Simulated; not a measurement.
Two G0W0 runs on Ge3N4 (Fd-3m).

```
Ge N
1.0
     0.00000    4.15455    4.15455
     4.15455    0.00000    4.15455
     4.15455    4.15455    0.00000
Ge N
6 8
Cartesian
  5.1932 5.1932 5.1932
  5.1932 3.1159 3.1159
  3.1159 3.1159 5.1932
  3.1159 5.1932 3.1159
  0.0000 0.0000 0.0000
  2.0773 2.0773 2.0773
  3.1840 3.1840 3.1840
  7.2023 5.2613 5.2613
  5.1251 5.1251 3.1840
  5.2613 7.2023 5.2613
  3.1840 5.1251 5.1251
  7.2023 7.2023 7.2023
  5.1251 3.1840 5.1251
  5.2613 5.2613 7.2023
```

The cell and positions come from the Crystallography Open Database and are kept as given unless a step says otherwise. This is not the form that Ge3N4 usually takes at ambient conditions.

The first (start PBE, 4×4×4 mesh, 365 empty bands, screening to 108 eV, hard PAW files; 1 × NVIDIA H100 80GB HBM3 (shared by 6 runs) with 2 threads of AMD EPYC 7R13 (Zen 3), shared host) gave, on its mesh: starting gap 1.91 eV, G0W0 gap 2.90 eV, RPA ε∞ (mean) 7.01, 34 s.

Question: The second changes start from PBE to LDA and files from hard PAW to PAW set soft_1. What does it give?

It gave: starting gap 1.90 eV, G0W0 gap 2.91 eV, RPA ε∞ (mean) 7.19, 30 s. The G0W0 gap moves by +0.01 eV, −0.01 eV from the start and +0.02 eV from the correction.

Limits: not at the basis limit; no spin-orbit coupling.

[Paths, hosts, dates, memory and timing lines, banners, echoed tables and standing remarks are left out of the program output.]

[Logs are printed without paths, hosts, clocks, repeated set-up lines and the standing remarks that a program may print on its own settings, such as how far it seeks lower states.]

[Runs of the session that timed out or met a known fault of the program may be left out.]

[Cells called generated may have been cut or substituted from an entry of the Crystallography Open Database or the Materials Project.]

[Hosts, paths, dates, database ids (printed as entryN), source tags and the programs' standing remarks are cut or masked in the printed files.]
